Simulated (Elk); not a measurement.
# BN: what the settings do to the optical spectrum

Aim: to see which settings the spectrum of BN depends on, and what each costs. The cell comes from an older database entry, whose edges can differ from later determinations, mostly by under a per cent.

Main program and level: Elk 11.2.3 (patched build); DFT, PBE, all-electron APW+lo, Dirac cores, scalar-relativistic bands, independent-particle optical response without local fields.

Most raw output is cut from this account.

The database entry behind the starting cell has ideal inner coordinates that were not refined, so it need not match the best structure at ambient conditions.

### 1. The starting structure

It takes space group P6_3mc (No. 186, hexagonal). Conventional cell: a = 2.536 Å, b = 2.536 Å, c = 4.199 Å, α = 90.00°, β = 90.00°, γ = 120.00°. Nearest to N lie 4 B at 1.56 to 1.57 Å. Nearest to B lie 4 N at 1.56 to 1.57 Å. Farther neighbours and most contacts between anions are not listed.

### 2. Ground state

The self-consistent density comes first; it also tells whether there is a gap, which decides the occupations and the need for a Drude term.

This step: DFT, PBE, all-electron APW+lo, Dirac cores, scalar-relativistic bands, ground state (Elk 11.2.3 (patched build)).

File elk.in:

```
tasks
  0
  120

xctype
  20

nempty
  9

lorbcnd
  .true.

rgkmax
  7.0

swidth
  0.0018375

maxscl
  100

epsengy
  1e-05

sppath
  './'

avec
  4.792345452051 0.000000000000 0.000000000000
  -2.396172726025 4.150292905192 0.000000000000
  0.000000000000 0.000000000000 7.934959997304

atoms
  2
  'N.in'
  2
  0.333333333300 0.666666666700 0.875000000000   0.000 0.000 0.000
  0.666666666700 0.333333333300 0.375000000000   0.000 0.000 0.000
  'B.in'
  2
  0.333333333300 0.666666666700 0.500000000000   0.000 0.000 0.000
  0.666666666700 0.333333333300 0.000000000000   0.000 0.000 0.000

ngridk
  12 12 7
```

Run with:

```
> OMP_NUM_THREADS=4 elk
```

Run time: 75 s. Hardware: 4 threads of Intel Xeon Platinum 8488C (Sapphire Rapids), shared host; peak memory 0.17 GiB.

This step gave:

* total energy: -159.4 Ha
* Fermi energy: 10.72 eV
* DOS at the Fermi level: 2.00e-9 states/eV/cell
* gap on the k-mesh: 5.226 eV
* direct gap on the mesh: 8.376 eV

There is a gap, 5.23 eV on this mesh (points off the mesh can give less), so no carriers' term is needed.

### 3. Independent particles

With the density converged, the vertical transitions are summed over the zone.

This step: DFT, PBE, all-electron APW+lo, Dirac cores, scalar-relativistic bands, independent-particle optical response without local fields (Elk 11.2.3 (patched build)).

Edit elk.in of step 2 so:

```diff
@@ -1,4 +1,7 @@
 tasks
-  0
-  120
+  121
+
+optcomp
+  1 1
+  3 3
 
@@ -17,9 +20,7 @@
 swidth
-  0.0018375
+  0.0055124
 
-maxscl
-  100
-
-epsengy
-  1e-05
+wplot
+  400 100 0
+  0.0 0.51449
```

Run with:

```
> OMP_NUM_THREADS=4 elk
```

It took 3.2 s on 4 threads; peak memory 0.04 GiB.

Read-outs, printed or worked out from the files:

```
electronic dielectric constant ε∞, mean over x, y and z (by symmetry where fewer were run) : 4.633
```

The Im ε has structure finer than the step of the table below, so its rows give means over 0.5 eV, whole bins alone (the curve runs from 0 to 14.0 eV). Peaks (eV: height): E ∥ x 10.71: 14.4, 11.76: 13.8; E ∥ z 10.57: 14.0, 13.34: 9.93.

Sum at mesh points, not converged in k; values under the direct gap are tails of Lorentzian lines. The Im ε by photon energy; means over each step:

```tsv
photon energy (eV)	E ∥ x	E ∥ z
0.5	0.00336	0.00380
1.0	0.00679	0.00768
1.5	0.0104	0.0118
2.0	0.0142	0.0161
2.5	0.0184	0.0209
3.0	0.0230	0.0263
3.5	0.0282	0.0326
4.0	0.0343	0.0399
4.5	0.0416	0.0487
5.0	0.0504	0.0598
5.5	0.0613	0.0739
6.0	0.0755	0.0929
6.5	0.0944	0.119
7.0	0.121	0.160
7.5	0.162	0.227
8.0	0.234	0.375
8.5	0.457	1.04
9.0	1.02	2.94
9.5	2.18	5.37
10.0	5.13	9.91
10.5	10.9	12.5
11.0	12.7	12.5
11.5	12.3	10.3
12.0	12.4	8.26
12.5	9.57	7.60
13.0	8.32	7.90
13.5	7.73	9.14
```

### 4. RPA with local fields with scissors of 1.5 eV

The induced potential is part of this response.

This step: DFT, PBE, all-electron APW+lo, Dirac cores, scalar-relativistic bands, RPA, optical limit (Elk 11.2.3 (patched build)).

Edit elk.in of step 3 so:

```diff
@@ -1,3 +1,9 @@
 tasks
-  121
+  320
+
+fxctype
+  1
+
+gmaxrf
+  2.0
 
@@ -26,2 +32,5 @@
 
+scissor
+  0.055124
+
 sppath
```

Run with:

```
> OMP_NUM_THREADS=4 elk
```

Elapsed: 1.9 min, on 4 threads; peak memory 0.08 GiB; 7.1 min of CPU time.

Read-outs, printed or worked out from the files:

* electronic dielectric constant ε∞, mean over x, y and z (by symmetry where fewer were run): 4.095

The runs together, line E ∥ x. The Im ε, E ∥ x by photon energy; read off at these points:

```tsv
photon energy (eV)	base run	RPA with local fields with scissors of 1.5 eV
0.00	0	-
0.50	0.00336	0.00219
1.00	0.00678	0.00442
1.50	0.0104	0.00672
2.00	0.0142	0.00914
2.50	0.0183	0.0117
3.00	0.0230	0.0145
3.50	0.0282	0.0176
4.00	0.0343	0.0210
4.50	0.0415	0.0250
5.00	0.0503	0.0295
5.50	0.0612	0.0348
6.00	0.0753	0.0412
6.50	0.0941	0.0491
7.00	0.120	0.0589
7.50	0.160	0.0716
8.00	0.230	0.0886
8.50	0.443	0.113
9.00	1.00	0.149
9.50	2.19	0.213
10.00	5.25	0.416
10.50	10.6	0.930
10.71	14.4	1.26
11.00	12.7	2.01
11.50	11.8	4.71
11.76	13.8	6.14
12.00	12.6	9.05
12.22	10.6	12.6
12.50	9.74	11.5
13.00	8.75	10.8
13.50	7.69	11.9
```

ε∞ goes from 4.63 to 4.09, at 2.4 times the base run's time with the bands' step included (this step alone took 1.9 min, against 3.2 s). Kernel and scissors change together here, so their effects are mixed.

### 5. RPA with local fields with scissors of 2 eV

Edit elk.in of step 4 so:

```diff
@@ -33,3 +33,3 @@
 scissor
-  0.055124
+  0.073499
```

Run with:

```
> OMP_NUM_THREADS=4 elk
```

Run time: 2.1 min. Hardware: 4 threads; peak memory 0.07 GiB.

This step gave:

| Quantity | Value |
| --- | --- |
| electronic dielectric constant ε∞, mean over x, y and z (by symmetry where fewer were run) | 3.994 |

The runs together, line E ∥ x. Im ε, E ∥ x against photon energy; read off at these points:

```tsv
photon energy (eV)	base run	RPA with local fields with scissors of 2 eV
0.00	0	-
0.50	0.00336	0.00197
1.00	0.00678	0.00397
1.50	0.0104	0.00603
2.00	0.0142	0.00818
2.50	0.0183	0.0105
3.00	0.0230	0.0129
3.50	0.0282	0.0156
4.00	0.0343	0.0186
4.50	0.0415	0.0220
5.00	0.0503	0.0258
5.50	0.0612	0.0303
6.00	0.0753	0.0356
6.50	0.0941	0.0419
7.00	0.120	0.0497
7.50	0.160	0.0595
8.00	0.230	0.0722
8.50	0.443	0.0891
9.00	1.00	0.113
9.50	2.19	0.149
10.00	5.25	0.213
10.50	10.6	0.416
10.71	14.4	0.587
11.00	12.7	0.930
11.50	11.8	2.01
11.76	13.8	2.84
12.00	12.6	4.72
12.50	9.74	9.05
12.74	8.65	12.7
13.00	8.75	11.5
13.50	7.69	10.8
```

ε∞ goes from 4.63 to 3.99, at 2.6 times the base run's time with the bands' step included (this step alone took 2.1 min, against 3.2 s). Kernel and scissors change together here, so their effects are mixed.

### 6. RPA with local fields with scissors of 3 eV

Local fields let the induced charge screen the field inside the cell, which as a rule lowers ε, most along directions where the density is uneven.

Edit elk.in of step 5 so:

```diff
@@ -33,3 +33,3 @@
 scissor
-  0.073499
+  0.110248
```

Run with:

```
> OMP_NUM_THREADS=4 elk
```

The job ended after 100 s (4 threads; peak memory 0.08 GiB; 6.2 min of CPU time).

This step gave:

```
electronic dielectric constant ε∞, mean over x, y and z (by symmetry where fewer were run) : 3.812
```

The runs together, line E ∥ x. Im ε, E ∥ x against photon energy; read off at these points:

```tsv
photon energy (eV)	base run	RPA with local fields with scissors of 3 eV
0.000	0	-
0.250	0.00167	7.9e-4
0.500	0.00336	0.00160
0.750	0.00506	0.00242
1.000	0.00678	0.00324
1.250	0.00855	0.00406
1.500	0.0104	0.00491
1.750	0.0122	0.00577
2.000	0.0142	0.00665
2.250	0.0162	0.00755
2.500	0.0183	0.00848
2.750	0.0206	0.00943
3.000	0.0230	0.0104
3.250	0.0255	0.0115
3.500	0.0282	0.0125
3.750	0.0311	0.0137
4.000	0.0343	0.0148
4.250	0.0377	0.0161
4.500	0.0415	0.0174
4.750	0.0457	0.0188
5.000	0.0503	0.0203
5.250	0.0554	0.0218
5.500	0.0612	0.0235
5.750	0.0678	0.0253
6.000	0.0753	0.0272
6.250	0.0839	0.0293
6.500	0.0941	0.0316
6.750	0.106	0.0341
7.000	0.120	0.0368
7.250	0.138	0.0398
7.500	0.160	0.0431
7.750	0.189	0.0467
8.000	0.230	0.0508
8.250	0.295	0.0554
8.500	0.443	0.0605
8.750	0.657	0.0664
9.000	1.00	0.0731
9.250	1.45	0.0809
9.500	2.19	0.0901
9.750	3.06	0.101
10.000	5.25	0.114
10.250	7.10	0.130
10.500	10.6	0.150
10.710	14.4	0.172
10.750	14.3	0.177
11.000	12.7	0.214
11.250	11.6	0.276
11.500	11.8	0.417
11.750	13.7	0.619
12.000	12.6	0.931
12.250	10.4	1.34
12.500	9.74	2.01
12.750	8.60	2.78
13.000	8.75	4.71
13.250	7.56	6.06
13.500	7.69	9.06
13.750	7.64	12.6
```

ε∞ goes from 4.63 to 3.81, at 2.2 times the base run's time with the bands' step included (this step alone took 100 s, against 3.2 s). Kernel and scissors change together here, so their effects are mixed.

### 7. Runs side by side

Times include the step that made the bands; memory is that of the last step alone.

Times are for 4 threads of Intel Xeon Platinum 8488C (Sapphire Rapids), shared host. Results by setting:

```tsv
no.	run	electronic dielectric constant ε∞, mean over x, y and z (by symmetry where fewer were run)	time	memory (GiB)
1	independent particles	4.633	79 s	0.04
2	RPA with local fields with scissors of 1.5 eV	4.095	3.1 min	0.08
3	RPA with local fields with scissors of 2 eV	3.994	3.3 min	0.07
4	RPA with local fields with scissors of 3 eV	3.812	2.9 min	0.08
```

### 8. Outcome

```json
{"electronic dielectric constant ε∞, mean over x, y and z (by symmetry where fewer were run) (independent particles)": "4.63"}
```

**Reading.** ε∞ moves most in “RPA with local fields with scissors of 3 eV” (-18 %), “RPA with local fields with scissors of 2 eV” (-14 %) and “RPA with local fields with scissors of 1.5 eV” (-12 %). On the mesh the gap is 5.23 eV and the least direct gap 8.38 eV, so on this mesh the band edges lie at different points. Across the runs of step 7 the electronic dielectric constant ε∞, mean over x, y and z (by symmetry where fewer were run) runs from 3.81 (RPA with local fields with scissors of 3 eV) to 4.63 (independent particles), while the wall time spans a factor of 2.6. In the base spectrum excitons and phonon-assisted transitions are missing, and so are local fields; PBE gaps are as a rule too small, which pulls the onset down and ε∞ up. In the base run the sum runs over mesh points 0.24 Å⁻¹ apart with no interpolation, so peaks are partly noise of the mesh and static values carry its error.

[Machine, clock and banner lines and Python warnings are left out of the logs.]

[Logs are printed without paths, hosts, clocks, repeated set-up lines and the standing remarks that a program may print on its own settings, such as how far it seeks lower states.]

[Hosts, paths, dates, database ids (printed as entryN), source tags and the programs' standing remarks are cut or masked in the printed files.]
